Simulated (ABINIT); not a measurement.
**Quasiparticle gap of Cu2O (Cuprite) in ABINIT**

Wanted: ground state, empty states, screening and self-energy for Cu2O (Cuprite).

Main program and level: ABINIT 10.8.3; LDA and many-body steps on it, plane waves.

The database entry behind the starting cell differs from later determinations by our own check (0.1 to 0.3 % short, probably kX units), so it need not match the best structure at ambient conditions.

In doubt: a PseudoDojo file used here is known to give poor structures and forces, which bears on pressures, cells, forces and phonons.

## (1) Starting point

It takes space group Pn-3m (No. 224, cubic). Conventional cell: a = 4.260 Å, b = 4.260 Å, c = 4.260 Å, α = 90.00°, β = 90.00°, γ = 90.00°. Nearest to Cu lie 2 O at 1.84 Å. O has 4 Cu at 1.84 Å nearest. Farther neighbours and most contacts between anions are not listed.

Coordinates:

```cif
data_structure
_symmetry_space_group_name_H-M 'P 1'
_symmetry_Int_Tables_number 1
_cell_length_a 4.2600
_cell_length_b 4.2600
_cell_length_c 4.2600
_cell_angle_alpha 90.000
_cell_angle_beta 90.000
_cell_angle_gamma 90.000
_cell_volume 77.31
loop_
_atom_site_label
_atom_site_type_symbol
_atom_site_fract_x
_atom_site_fract_y
_atom_site_fract_z
_atom_site_occupancy
Cu1 Cu 0.25000 0.25000 0.25000 1
Cu2 Cu 0.25000 0.75000 0.75000 1
Cu3 Cu 0.75000 0.75000 0.25000 1
Cu4 Cu 0.75000 0.25000 0.75000 1
O5 O 0.00000 0.00000 0.00000 1
O6 O 0.50000 0.50000 0.50000 1
```

The cell and positions come from the Crystallography Open Database and are kept as given unless a step says otherwise.

## (2) Ground state

This step: ABINIT 10.8.3; DFT, LDA, plane waves, norm-conserving pseudopotentials.

The ground-state density comes first.

Contents of run.abi:

```
acell 3*1.0 Angstrom
rprim 
  4.260000000000 0.000000000000 0.000000000000
  0.000000000000 4.260000000000 0.000000000000
  0.000000000000 0.000000000000 4.260000000000
ntypat 2
znucl 29 8
natom 6
typat 1 1 1 1 2 2
xred 
  0.250000000000 0.250000000000 0.250000000000
  0.250000000000 0.750000000000 0.750000000000
  0.750000000000 0.750000000000 0.250000000000
  0.750000000000 0.250000000000 0.750000000000
  0.000000000000 0.000000000000 0.000000000000
  0.500000000000 0.500000000000 0.500000000000
pp_dirpath "pseudos"
pseudos "Cu.upf, O.upf"
ecut 38
ngkpt 6 6 6
nshiftk 1
shiftk 0 0 0
kptopt 1
chksymbreak 0
nband 51
occopt 1
tolvrs 1e-10
nstep 60
prtwf 0
optforces 0
optstress 0
indata_prefix "in"
outdata_prefix "out"
tmpdata_prefix "tmp"
```

The run is started by

```sh
> OMP_NUM_THREADS=1 mpirun -n 4 abinit run.abi > log
```

Numbers of over 12 decimals in the logs are rounded to 6 here.

Log:

```text
.Version 10.8.3 of ABINIT. v10.8.2 released Aug 2026.

 Symmetries : space group Pn -3 m (#224); Bravais cP (primitive cubic)
================================================================================
 Values of the parameters that define the memory need of the present run
     intxc =       0    ionmov =       0      iscf =       7    lmnmax =       6
     lnmax =       6     mgfft =      48  mpssoang =       3    mqgrid =    3001
     natom =       6  nloc_mem =       1    nspden =       1   nspinor =       1
    nsppol =       1      nsym =      48    n1xccc =    2501    ntypat =       2
    occopt =       1   xclevel =       1
-    mband =          51        mffmem =           1         mkmem =           5
       mpw =        5868          nfft =      110592          nkpt =          20
================================================================================
  Rough estimation (10% accuracy) of disk space for files :
================================================================================

--------------------------------------------------------------------------------
------------- Echo of variables that govern the present computation ------------
--------------------------------------------------------------------------------
 -outvars: echo values of preprocessed input variables --------
            acell      1.8897261259E+00  1.8897261259E+00  1.8897261259E+00 Bohr

      chksymbreak           0
             ecut      3.80000000E+01 Hartree
-          fftalg         312

              ixc       -1012
              kpt      0.00000000E+00  0.00000000E+00  0.00000000E+00
                       1.66666667E-01  0.00000000E+00  0.00000000E+00
                       3.33333333E-01  0.00000000E+00  0.00000000E+00
                       5.00000000E-01  0.00000000E+00  0.00000000E+00
                       1.66666667E-01  1.66666667E-01  0.00000000E+00
                       3.33333333E-01  1.66666667E-01  0.00000000E+00
                       5.00000000E-01  1.66666667E-01  0.00000000E+00
                       3.33333333E-01  3.33333333E-01  0.00000000E+00
                       5.00000000E-01  3.33333333E-01  0.00000000E+00
   [... 9 further rows ...]
                       5.00000000E-01  5.00000000E-01  3.33333333E-01
                       5.00000000E-01  5.00000000E-01  5.00000000E-01
         kptrlatt        6    0    0      0    6    0      0    0    6
          kptrlen      4.83013998E+01
P           mkmem           5
            natom           6
            nband          51
            ngfft          48      48      48
             nkpt          20
            nstep          60
             nsym          48
           ntypat           2
              occ      2.000000  2.000000  2.000000  2.000000  2.000000  2.000000
                       2.000000  2.000000  2.000000  2.000000  2.000000  2.000000
                       2.000000  2.000000  2.000000  2.000000  2.000000  2.000000
                       2.000000  2.000000  2.000000  2.000000  2.000000  2.000000
                       2.000000  2.000000  2.000000  2.000000  2.000000  2.000000
                       2.000000  2.000000  2.000000  2.000000  2.000000  2.000000
                       2.000000  2.000000  2.000000  2.000000  2.000000  2.000000
                       2.000000  2.000000  0.000000  0.000000  0.000000  0.000000
[...]
optforces           0
        optstress           0
            prtwf           0
            rprim      4.2600000000E+00  0.0000000000E+00  0.0000000000E+00
[...]
spgroup         224

           tolvrs      1.00000000E-10

             xred      2.5000000000E-01  2.5000000000E-01  2.5000000000E-01
[...]
znucl       29.00000    8.00000

================================================================================

 chkinp: Checking input parameters for consistency.

================================================================================
== DATASET  1 ==================================================================
-   mpi_nproc: 4, omp_nthreads: 1 (-1 if OMP is not activated)

--- !DatasetInfo
iteration_state: {dtset: 1, }
dimensions: {natom: 6, nkpt: 20, mband: 51, nsppol: 1, nspinor: 1, nspden: 1, mpw: 5868, }
cutoff_energies: {ecut:  38.0, pawecutdg:  -1.0, }
electrons: {nelect:   8.80000000E+01, charge:   0.00000000E+00, occopt:   1.00000000E+00, tsmear:   1.00000000E-02, }

 Real(R)+Recip(G) space primitive vectors, cartesian coordinates (Bohr,Bohr^-1):
 R(1)=  8.0502333  0.0000000  0.0000000  G(1)=  0.1242200  0.0000000  0.0000000
 R(2)=  0.0000000  8.0502333  0.0000000  G(2)=  0.0000000  0.1242200  0.0000000
 R(3)=  0.0000000  0.0000000  8.0502333  G(3)=  0.0000000  0.0000000  0.1242200
 Unit cell volume ucvol=  5.2170548E+02 bohr^3
 Angles (23,13,12)=  9.00000000E+01  9.00000000E+01  9.00000000E+01 degrees

 getcut: wavevector=  0.0000  0.0000  0.0000  ngfft=  48  48  48
         ecut(hartree)=     38.000   => boxcut(ratio)=   2.14870

--- Pseudopotential description ------------------------------------------------
- Cu Generated using ONCVPSP code by D. R. Hamann
- 29.00000  19.00000  180309                  znucl, zion, pspdat
12 -1012 2 -1 1456                            pspcod,pspxc,lmax,lloc,mmax
     nproj     2     2     2
  pspatm : epsatm=   21.75811831
         --- l  ekb(1:nproj) -->
[...]
pspatm: atomic psp has been read  and splines computed

- O Generated using ONCVPSP code by D. R. Hamann
-  8.00000   6.00000  201201                  znucl, zion, pspdat
12 -1012 2 -1 926                             pspcod,pspxc,lmax,lloc,mmax
     nproj     2     2     1
  pspatm : epsatm=    6.27558587
         --- l  ekb(1:nproj) -->
[...]
2   -1.033686
 pspatm: atomic psp has been read  and splines computed

   8.76336076E+03                                ecore*ucvol(ha*bohr**3)
--------------------------------------------------------------------------------

_setup2: Arith. and geom. avg. npw (full set) are    5836.662    5836.634

================================================================================

--- !BeginCycle
iteration_state: {dtset: 1, }
solver: {iscf: 7, nstep: 60, nline: 4, wfoptalg: 0, }
tolerances: {tolvrs: 1.00E-10, }

     iter   Etot(hartree)      deltaE(h)  residm     vres2
 ETOT  1  -784.14639239281    -7.841E+02 3.259E-01 9.861E+03
 ETOT  2  -782.04299553574     2.103E+00 1.081E-01 2.921E+04
 ETOT  3  -789.81739263727    -7.774E+00 1.300E-01 2.800E+03
 ETOT  4  -790.23134401585    -4.140E-01 4.800E-02 1.651E+03
 ETOT  5  -790.53440186228    -3.031E-01 3.593E-03 6.741E+02
 ETOT  6  -790.73964943487    -2.052E-01 1.744E-03 7.631E+01
 ETOT  7  -790.76195114226    -2.230E-02 7.934E-04 1.218E+01
 ETOT  8  -790.76639522838    -4.444E-03 5.165E-04 2.396E-01
 ETOT  9  -790.76648162720    -8.640E-05 6.415E-04 1.507E-02
 ETOT 10  -790.76648638623    -4.759E-06 3.068E-04 1.041E-03
 ETOT 11  -790.76648674000    -3.538E-07 4.627E-04 3.888E-05
 ETOT 12  -790.76648675207    -1.207E-08 3.666E-04 5.637E-06
 ETOT 13  -790.76648675403    -1.955E-09 4.995E-04 9.629E-08
 ETOT 14  -790.76648675411    -8.231E-11 2.879E-04 7.182E-11

 At SCF step   14       vres2   =  7.18E-11 < tolvrs=  1.00E-10 =>converged.

--- !ResultsGS
iteration_state: {dtset: 1, }
comment   : Summary of ground state results
lattice_vectors:
- [  8.0502333,   0.0000000,   0.0000000, ]
- [  0.0000000,   8.0502333,   0.0000000, ]
- [  0.0000000,   0.0000000,   8.0502333, ]
lattice_lengths: [   8.05023,    8.05023,    8.05023, ]
lattice_angles: [ 90.000,  90.000,  90.000, ] # degrees, (23, 13, 12)
lattice_volume:   5.2170548E+02
convergence: {deltae: -8.231E-11, res2:  7.182E-11, residm:  2.879E-04, diffor:  0.000E+00, }
etotal    :  -7.90766487E+02
entropy   :   0.00000000E+00
fermie    :   2.10374733E-01
cartesian_stress_tensor: null
pressure_GPa: null
xred      :
- [  2.5000E-01,   2.5000E-01,   2.5000E-01, Cu]
- [  2.5000E-01,   7.5000E-01,   7.5000E-01, Cu]
- [  7.5000E-01,   7.5000E-01,   2.5000E-01, Cu]
- [  7.5000E-01,   2.5000E-01,   7.5000E-01, Cu]
- [  0.0000E+00,   0.0000E+00,   0.0000E+00,  O]
- [  5.0000E-01,   5.0000E-01,   5.0000E-01,  O]
cartesian_forces: null
force_length_stats: {min: null, max: null, mean: null, }

 Integrated electronic density in atomic spheres:
 ------------------------------------------------
 Atom  Sphere_radius  Integrated_density
[...]
================================================================================

 ----iterations are completed or convergence reached----

 Mean square residual over all n,k,spin=   57.627E-08; max=  28.793E-05
 reduced coordinates (array xred) for    6 atoms
[...]
0.750000000000      0.750000000000      0.250000000000
       0.750000000000      0.250000000000      0.750000000000
       0.000000000000      0.000000000000      0.000000000000
       0.500000000000      0.500000000000      0.500000000000
 rms dE/dt=  0.0000E+00; max dE/dt=  0.0000E+00; dE/dt below (all hartree)
    1       0.000000000000      0.000000000000      0.000000000000
    2       0.000000000000      0.000000000000      0.000000000000
    3       0.000000000000      0.000000000000      0.000000000000
    4       0.000000000000      0.000000000000      0.000000000000
    5       0.000000000000      0.000000000000      0.000000000000
    6       0.000000000000      0.000000000000      0.000000000000

 cartesian coordinates (angstrom) at end:
    1      1.065000     1.065000     1.065000
    2      1.065000     3.195000     3.195000
    3      3.195000     3.195000     1.065000
    4      3.195000     1.065000     3.195000
    5      0.000000     0.000000     0.000000
    6      2.130000     2.130000     2.130000
 length scales=  1.889726125908  1.889726125908  1.889726125908 bohr
              =  1.000000000000  1.000000000000  1.000000000000 angstroms
 prteigrs : about to open file out_EIG
 Fermi (or HOMO) energy (hartree) =   0.21037   Average Vxc (hartree)=  -0.43992
 Eigenvalues (hartree) for nkpt=  20  k points:
 kpt#   1, nband= 51, wtk=  0.00463, kpt=  0.0000  0.0000  0.0000 (reduced coord)
  -3.87814   -3.87807   -3.87807   -3.87807   -2.33609   -2.33557   -2.33557   -2.33557
  -2.32558   -2.32558   -2.32526   -2.32526   -2.32526   -2.32522   -2.32522   -2.32522
  -0.52083   -0.49142   -0.06064   -0.06064   -0.06064    0.02981    0.03038    0.03038
   0.03038    0.10086    0.10086    0.10394    0.10394    0.10394    0.13859    0.13859
   0.14242    0.14242    0.14242    0.14741    0.14741    0.14741    0.15692    0.15692
   0.15692    0.21037    0.21037    0.21037    0.22904    0.25425    0.25425    0.49766
   0.49766    0.49766    0.54945
 prteigrs : prtvol=0 or 1, do not print more k-points.

--- !EnergyTerms
iteration_state     : {dtset: 1, }
comment             : Components of total free energy in Hartree
kinetic             :  3.70169259123191E+02
hartree             :  2.78384557552136E+02
xc                  : -1.00265602295569E+02
Ewald energy        : -4.50188719933663E+02
psp_core            :  1.67975248079949E+01
local_psp           : -7.65600981422084E+02
non_local_psp       : -1.40062524586114E+02
total_energy        : -7.90766486754108E+02
total_energy_eV     : -2.15178523014434E+04
band_energy         : -8.36920229376250E+01

== END DATASET(S) ==============================================================
================================================================================

 -outvars: echo values of variables after computation  --------
           etotal     -7.9076648675E+02
            nband          51
             nkpt          20
          spgroup         224
 [... the other variables as echoed above ...]

 Calculation completed.
```

Wall time 2.4 min (4 MPI ranks of Intel Xeon Platinum 8259CL at 2.50GHz (Skylake/Cascade Lake), shared host); peak memory 0.46 GiB.

Numbers from this step:

```
total energy               : -21517.8523 eV
gap                        : 0.5080 eV
k of the valence top       : 0, 0, 0
k of the conduction bottom : 0, 0, 0
least direct gap           : 0.5080 eV
```

The gap is direct, at Γ.

(Continued in part 2 of 3.)

[Paths, hosts, dates, memory and timing lines, banners, echoed tables and standing remarks are left out of the program output.]

[Logs are printed without paths, hosts, clocks, repeated set-up lines and the standing remarks that a program may print on its own settings, such as how far it seeks lower states.]

[Runs of the session that timed out or met a known fault of the program may be left out.]

[Hosts, paths, dates, database ids (printed as entryN), source tags and the programs' standing remarks are cut or masked in the printed files.]

[G0W0 gaps are taken among the corrected bands and points alone; a level outside them can change the order at an edge.]

[Where the unnamed code stands beside ABINIT at settings called matched, ABINIT's density can come from a denser mesh and the files from another edition; pairs whose starting gaps differed by over 0.03 eV were left out, so agreement reads better than it is.]
